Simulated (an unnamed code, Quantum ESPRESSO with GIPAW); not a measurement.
# How far relaxation moves the shieldings of SiC (Moissanite)

Shieldings are sensitive to bond lengths. How much do they change when the atoms of SiC (Moissanite) are relaxed?

The geometry is computed with Quantum ESPRESSO with GIPAW 8.0dev (patched build); DFT, PBEsol, plane-wave PAW (pslibrary 1.0.0 recipes), relaxation.

**1. Starting point**

Symmetry: P6_3mc, No. 186, hexagonal system. Conventional cell: a = 3.076 Å, b = 3.076 Å, c = 5.048 Å, α = 90.00°, β = 90.00°, γ = 120.00°. Nearest to Si lie 4 C at 1.87 to 1.94 Å. Nearest to C lie 4 Si at 1.87 to 1.94 Å. Farther neighbours are not listed.

**2. Relaxing the atoms**

The free atoms are relaxed at fixed cell.

The input, relax.in:

```
&control
  calculation = 'relax'
  prefix = 'x'
  outdir = './tmp/'
  pseudo_dir = './'
  nstep = 50
  forc_conv_thr = 6.0d-04
  etot_conv_thr = 1.0d-05
/
&system
  ibrav = 0
  nat = 4
  ntyp = 2
  ecutwfc = 50
  ecutrho = 330
  nbnd = 8
/
&electrons
  conv_thr = 1.0d-08
  mixing_beta = 0.7
  electron_maxstep = 100
/
&ions
/
ATOMIC_SPECIES
  Si 28.085 Si.pbesol-n-kjpaw_psl.1.0.0-gipaw.UPF
  C 12.011 C.pbesol-n-kjpaw_psl.1.0.0-gipaw.UPF
CELL_PARAMETERS angstrom
  3.07600000 0.00000000 0.00000000
  -1.53800000 2.66389414 0.00000000
  0.00000000 0.00000000 5.04800000
ATOMIC_POSITIONS crystal
  Si 0.66666667 0.33333333 0.50000000
  Si 0.33333333 0.66666667 0.00000000
  C 0.66666667 0.33333333 0.88500000
  C 0.33333333 0.66666667 0.38500000
K_POINTS automatic
  9 9 5 1 1 1
```

Run with:

```sh
mpirun -np 4 pw.x -nk 4 -in relax.in > relax.out
```

What it wrote:

```text
using ibrav=0 with symmetry is DISCOURAGED, use correct ibrav instead

     bravais-lattice index     =            0
     lattice parameter (alat)  =       5.8128  a.u.
     unit-cell volume          =     279.1382 (a.u.)^3
     number of atoms/cell      =            4
     number of atomic types    =            2
     number of electrons       =        16.00
     number of Kohn-Sham states=            8
     kinetic-energy cutoff     =      50.0000  Ry
     charge density cutoff     =     330.0000  Ry
     scf convergence threshold =      1.0E-08
     mixing beta               =       0.7000
     number of iterations used =            8  plain     mixing
     energy convergence thresh.=      1.0E-05
     force convergence thresh. =      6.0E-04
     Exchange-correlation= SLA-PW-PSX-PSC
                           (   1   4  10   8   0   0   0)
     nstep                     =           50

     celldm(1)=   5.812798  celldm(2)=   0.000000  celldm(3)=   0.000000
     celldm(4)=   0.000000  celldm(5)=   0.000000  celldm(6)=   0.000000

     crystal axes: (cart. coord. in units of alat)
               a(1) = (   1.000000   0.000000   0.000000 )
               a(2) = (  -0.500000   0.866025   0.000000 )
               a(3) = (   0.000000   0.000000   1.641092 )

     reciprocal axes: (cart. coord. in units 2 pi/alat)
               b(1) = (  1.000000  0.577350 -0.000000 )
               b(2) = (  0.000000  1.154701  0.000000 )
               b(3) = (  0.000000 -0.000000  0.609350 )

     PseudoPot. # 1 for Si read from file:
     ./Si.pbesol-n-kjpaw_psl.1.0.0-gipaw.UPF

     PseudoPot. # 2 for C  read from file:
     ./C.pbesol-n-kjpaw_psl.1.0.0-gipaw.UPF

     atomic species   valence    mass     pseudopotential
     Si                4.00    28.08500     Si( 1.00)
     C                 4.00    12.01100     C ( 1.00)

     12 Sym. Ops. (no inversion) found ( 6 have fractional translation)

   Cartesian axes

     site n.     atom                  positions (alat units)
         1        Si     tau(   1) = (   0.5000000   0.2886751   0.8205462  )
         2        Si     tau(   2) = (  -0.0000000   0.5773503   0.0000000  )
         3        C      tau(   3) = (   0.5000000   0.2886751   1.4523667  )
         4        C      tau(   4) = (  -0.0000000   0.5773503   0.6318205  )

     number of k points=    75
                       cart. coord. in units 2pi/alat
        k(    1) = (   0.0555556   0.0962250   0.0609350), wk =   0.0197531
        k(    2) = (   0.0555556   0.0962250   0.1828051), wk =   0.0197531
        k(    3) = (   0.0555556   0.0962250  -0.3046751), wk =   0.0098765
        k(    4) = (   0.0555556   0.2245251   0.0609350), wk =   0.0395062
        k(    5) = (   0.0555556   0.2245251   0.1828051), wk =   0.0395062
        k(    6) = (   0.0555556   0.2245251  -0.3046751), wk =   0.0197531
        k(    7) = (   0.0555556   0.3528252   0.0609350), wk =   0.0395062
        k(    8) = (   0.0555556   0.3528252   0.1828051), wk =   0.0395062
        k(    9) = (   0.0555556   0.3528252  -0.3046751), wk =   0.0197531
        k(   10) = (   0.0555556   0.4811252   0.0609350), wk =   0.0395062
[...]
k(   71) = (   0.3888889  -0.2245251   0.1828051), wk =   0.0197531
        k(   72) = (   0.3888889  -0.2245251  -0.3046751), wk =   0.0098765
        k(   73) = (  -0.5000000  -0.8660254   0.0609350), wk =   0.0098765
        k(   74) = (  -0.5000000  -0.8660254   0.1828051), wk =   0.0098765
        k(   75) = (  -0.5000000  -0.8660254  -0.3046751), wk =   0.0049383

     Dense  grid:    28327 G-vectors     FFT dimensions: (  36,  36,  60)

     Smooth grid:    13285 G-vectors     FFT dimensions: (  27,  27,  48)

     Check: negative core charge=   -0.000004

     Initial potential from superposition of free atoms

     starting charge      15.9988, renormalised to      16.0000
     Starting wfcs are   16 randomized atomic wfcs

     Self-consistent Calculation

     iteration #  1     ecut=    50.00 Ry     beta= 0.70
     Davidson diagonalization with overlap
     ethr =  1.00E-02,  avg # of iterations =  2.0

     total energy              =    -127.27798574 Ry
     estimated scf accuracy    <       0.83711613 Ry

     iteration #  2     ecut=    50.00 Ry     beta= 0.70
     Davidson diagonalization with overlap
     ethr =  5.23E-03,  avg # of iterations =  2.5

     total energy              =    -127.56549154 Ry
     estimated scf accuracy    <       0.19819774 Ry

     iteration #  3     ecut=    50.00 Ry     beta= 0.70
     Davidson diagonalization with overlap
     ethr =  1.24E-03,  avg # of iterations =  1.9

     total energy              =    -127.56764312 Ry
     estimated scf accuracy    <       0.01995058 Ry

     iteration #  4     ecut=    50.00 Ry     beta= 0.70
     Davidson diagonalization with overlap
     ethr =  1.25E-04,  avg # of iterations =  4.4

     total energy              =    -127.57989169 Ry
     estimated scf accuracy    <       0.03430100 Ry

     iteration #  5     ecut=    50.00 Ry     beta= 0.70
     Davidson diagonalization with overlap
     ethr =  1.25E-04,  avg # of iterations =  2.0

     total energy              =    -127.57921258 Ry
     estimated scf accuracy    <       0.00719949 Ry

[...]
atom    2 type  1   force =    -0.00000000   -0.00000000    0.01050286
     atom    3 type  2   force =     0.00000000    0.00000000   -0.01050286
     atom    4 type  2   force =     0.00000000    0.00000000   -0.01050286

     Total force =     0.021006     Total SCF correction =     0.000065
     Energy error            =      2.3E-03 Ry
     Gradient error          =      1.1E-02 Ry/Bohr

     number of scf cycles    =   2
     number of bfgs steps    =   1

     energy             old  =    -127.5813046202 Ry
     energy             new  =    -127.5836456846 Ry

     CASE: energy            _new < energy            _old

     new trust radius        =       0.0164118938 bohr
     new conv_thr            =       0.0000000018 Ry

ATOMIC_POSITIONS (crystal)
Si               0.6666666700        0.3333333300        0.5047783984
Si               0.3333333300        0.6666666700        0.0047783984
C                0.6666666700        0.3333333300        0.8802216016
C                0.3333333300        0.6666666700        0.3802216016

     XML data file
     NEW-OLD atomic charge density approx. for the potential

     Check: negative core charge=   -0.000004

     Self-consistent Calculation

[...]
total energy              =    -127.58395355 Ry
[...]
End of self-consistent calculation
     [one-electron energies left out]

!    total energy              =    -127.58395355 Ry
     total all-electron energy =     -1309.906297 Ry
[...]
The total energy is the sum of the following terms:
     one-electron contribution =      12.16515433 Ry
     hartree contribution      =       4.65557931 Ry
     xc contribution           =     -21.67963852 Ry
     ewald contribution        =     -41.80903738 Ry
     one-center paw contrib.   =     -80.91601129 Ry

     convergence has been achieved in   5 iterations

     Forces acting on atoms (cartesian axes, Ry/au):

     atom    1 type  1   force =     0.00000000    0.00000000   -0.00125173
     atom    2 type  1   force =     0.00000000    0.00000000   -0.00125173
     atom    3 type  2   force =     0.00000000    0.00000000    0.00125173
     atom    4 type  2   force =     0.00000000    0.00000000    0.00125173

     Total force =     0.002503     Total SCF correction =     0.000040
     Energy error            =      3.1E-04 Ry
     Gradient error          =      1.3E-03 Ry/Bohr

     number of scf cycles    =   3
     number of bfgs steps    =   2

     energy             old  =    -127.5836456846 Ry
     energy             new  =    -127.5839535514 Ry

     CASE: energy            _new < energy            _old

     new trust radius        =       0.0017476793 bohr
     new conv_thr            =       0.0000000002 Ry

ATOMIC_POSITIONS (crystal)
Si               0.6666666700        0.3333333300        0.5045951908
Si               0.3333333300        0.6666666700        0.0045951908
C                0.6666666700        0.3333333300        0.8804048092
C                0.3333333300        0.6666666700        0.3804048092

     XML data file
     NEW-OLD atomic charge density approx. for the potential

     Check: negative core charge=   -0.000004

     Self-consistent Calculation

     iteration #  1     ecut=    50.00 Ry     beta= 0.70
[...]
Threshold (ethr) on eigenvalues was too large:
     Diagonalizing with lowered threshold

     Davidson diagonalization with overlap
     ethr =  2.98E-09,  avg # of iterations =  6.5

     total energy              =    -127.58395760 Ry
     estimated scf accuracy    <       0.00000161 Ry

     iteration #  2     ecut=    50.00 Ry     beta= 0.70
     Davidson diagonalization with overlap
     ethr =  1.00E-08,  avg # of iterations =  2.0

     total energy              =    -127.58395786 Ry
     estimated scf accuracy    <       0.00000002 Ry

     iteration #  3     ecut=    50.00 Ry     beta= 0.70
     Davidson diagonalization with overlap
     ethr =  9.71E-11,  avg # of iterations =  4.4

     total energy              =    -127.58395787 Ry
     estimated scf accuracy    <          2.7E-09 Ry

     iteration #  4     ecut=    50.00 Ry     beta= 0.70
     Davidson diagonalization with overlap
     ethr =  1.71E-11,  avg # of iterations =  2.3

     total energy              =    -127.58395787 Ry
     estimated scf accuracy    <          2.1E-10 Ry

     iteration #  5     ecut=    50.00 Ry     beta= 0.70
     Davidson diagonalization with overlap
     ethr =  1.34E-12,  avg # of iterations =  2.8

     End of self-consistent calculation
     [one-electron energies left out]

!    total energy              =    -127.58395787 Ry
     total all-electron energy =     -1309.906302 Ry
     estimated scf accuracy    <          1.2E-11 Ry

     The total energy is the sum of the following terms:
     one-electron contribution =      12.16434676 Ry
     hartree contribution      =       4.65596437 Ry
     xc contribution           =     -21.67970944 Ry
     ewald contribution        =     -41.80855387 Ry
     one-center paw contrib.   =     -80.91600568 Ry

     convergence has been achieved in   5 iterations

     Forces acting on atoms (cartesian axes, Ry/au):

     atom    1 type  1   force =     0.00000000   -0.00000000    0.00002900
     atom    2 type  1   force =     0.00000000    0.00000000    0.00002900
     atom    3 type  2   force =     0.00000000   -0.00000000   -0.00002900
     atom    4 type  2   force =     0.00000000    0.00000000   -0.00002900

     Total force =     0.000058     Total SCF correction =     0.000005
     Energy error            =      4.3E-06 Ry
     Gradient error          =      2.9E-05 Ry/Bohr

     bfgs converged in   4 scf cycles and   3 bfgs steps
     (criteria: energy <  1.0E-05 Ry, force <  6.0E-04 Ry/Bohr)

     End of BFGS Geometry Optimization

     Final energy             =    -127.5839578658 Ry

     File ./tmp/x.bfgs deleted, as requested
Begin final coordinates

ATOMIC_POSITIONS (crystal)
Si               0.6666666700        0.3333333300        0.5045951908
Si               0.3333333300        0.6666666700        0.0045951908
C                0.6666666700        0.3333333300        0.8804048092
C                0.3333333300        0.6666666700        0.3804048092
End final coordinates

     XML data file, charge density, pseudopotentials, collected wavefunctions

   JOB DONE.
```

Elapsed: 28 s, on 4 MPI ranks of Arm Neoverse V1, shared host; peak memory 0.55 GiB.

Step by step:

| step | energy less that of the first step (eV) | largest force (eV/Å) |
| --- | --- | --- |
| 1 | 0.0000 | 0.7500 |
| 2 | -0.0319 | 0.2700 |
| 3 | -0.0360 | 0.0322 |
| 4 | -0.0361 | 0.0007 |

The atoms that moved most (Å):

```
atom     dx     dy      dz  length
  C3  0.000  0.000  -0.023   0.023
 Si1  0.000  0.000   0.023   0.023
 Si2  0.000  0.000   0.023   0.023
  C4  0.000  0.000  -0.023   0.023
```

Final coordinates:

```cif
data_structure
_symmetry_space_group_name_H-M 'P 1'
_symmetry_Int_Tables_number 1
_cell_length_a 3.0760
_cell_length_b 3.0760
_cell_length_c 5.0480
_cell_angle_alpha 90.000
_cell_angle_beta 90.000
_cell_angle_gamma 120.000
_cell_volume 41.36
loop_
_atom_site_label
_atom_site_type_symbol
_atom_site_fract_x
_atom_site_fract_y
_atom_site_fract_z
_atom_site_occupancy
Si1 Si 0.66667 0.33333 0.50460 1
Si2 Si 0.33333 0.66667 0.00460 1
C3 C 0.66667 0.33333 0.88040 1
C4 C 0.33333 0.66667 0.38040 1
```

The relaxation ends 9.0 meV an atom lower, with a largest force of 7.5e-4 eV/Å.

**3. Shieldings on the relaxed structure**

The current that a uniform magnetic field induces gives the shielding at each nucleus.

pw.x and gipaw.x (a patched development version of Quantum ESPRESSO), PBEsol, 55 Ry, mesh 10×10×6.

The input, nmr.in:

```
&inputgipaw
  job = 'nmr'
  prefix = 'x'
  tmp_dir = './tmp/'
  restart_mode = 'from_scratch'
  verbosity = 'low'
  q_gipaw = 0.01
  spline_ps = .true.
  conv_threshold = 1.0d-11
  use_nmr_macroscopic_shape = .false.
  pawproj(1) = .true.
  pawproj(2) = .true.
/
```

Run with:

```sh
mpirun -np 4 gipaw.x -in nmr.in > nmr.out
```

What it wrote:

```text
[banner, memory and clock lines left out]
[a note of our patched build left out]

     Parallelizing q-star over 1 images

     IMPORTANT: XC functional enforced from input :
     Exchange-correlation= PBESOL
                           (   1   4  10   8   0   0   0)
     Any further DFT definition will be discarded
     Please, verify this is what you really want

     Check: negative core charge=   -0.000004
[...]
WARNING: some symmetry operations do not permute x, y and z, so the susceptibility and the shape term are
     wrong: all shieldings move alike (in wurtzite BN nosym gave 13 and 6 ppm more at 3 and 6 points an axis).
     Run pw.x with nosym, and raise the mesh until the susceptibility stays

     alpha_pv=     30.9316 eV

     spline_ps is .false., expect some extrapolation errors

     q-space interpolation up to    66.00 Rydberg

     GIPAW job: nmr
     NMR macroscopic correction: no
[...]
Computing the magnetic susceptibility     isolve=0    ethr=  0.1000E-10
     Starting from scratch
[...]
Paramagnetic US L_R Q_R contribution in ppm:

     Atom  1  Si  pos: (  0.500000  0.288675  0.828087)  para_lq sigma:          17.36
[...]
Atom  2  Si  pos: ( -0.000000  0.577350  0.007541)  para_lq sigma:          17.36
[...]
Atom  3  C   pos: (  0.500000  0.288675  1.444826)  para_lq sigma:         -24.78
[...]
Atom  4  C   pos: ( -0.000000  0.577350  0.624279)  para_lq sigma:         -24.78
[...]
Total NMR chemical shifts in ppm: ---------------------------------------
     (adopting the Simpson convention for anisotropy and asymmetry)-----------

     Atom  1  Si  pos: (  0.500000  0.288675  0.828087)  Total sigma:         352.63
[...]
Si      1    anisotropy:     -2.03    eta:    0.0000
[...]
Atom  2  Si  pos: ( -0.000000  0.577350  0.007541)  Total sigma:         352.63
[...]
Atom  3  C   pos: (  0.500000  0.288675  1.444826)  Total sigma:         143.89
[...]
C       3    anisotropy:      8.97    eta:    0.0000
[...]
Atom  4  C   pos: ( -0.000000  0.577350  0.624279)  Total sigma:         143.89
[...]
```

The job ended after 2.9 min (4 MPI ranks; peak memory 0.27 GiB).

Before and after:

```
site  atom no.  mean bond before (Å)  after (Å)  σ_iso before (ppm)  after (ppm)
  Si         1                 1.887      1.887               355.5        352.6
   C         3                 1.887      1.887               144.6        143.9
```

**4. What came out**

| Property | Result |
| --- | --- |
| σ_iso of Si | 352.6 ppm |
| σ_iso of C | 143.9 ppm |

What this shows: The largest change of shielding is -2.9 ppm, on Si. The largest move of an atom is 0.023 Å in the cell's frame. This build of gipaw.x prints that it is not audited and that its numbers are no references by themselves. The session's other runs are not shown; 0 of its 16 runs failed.

[Banner, clock, file and message-heading lines were taken out of the pw.x and gipaw.x logs.]

[Logs are printed without paths, hosts, clocks, repeated set-up lines and the standing remarks that a program may print on its own settings, such as how far it seeks lower states.]

[Hosts, paths, dates, database ids (printed as entryN), source tags and the programs' standing remarks are cut or masked in the printed files.]
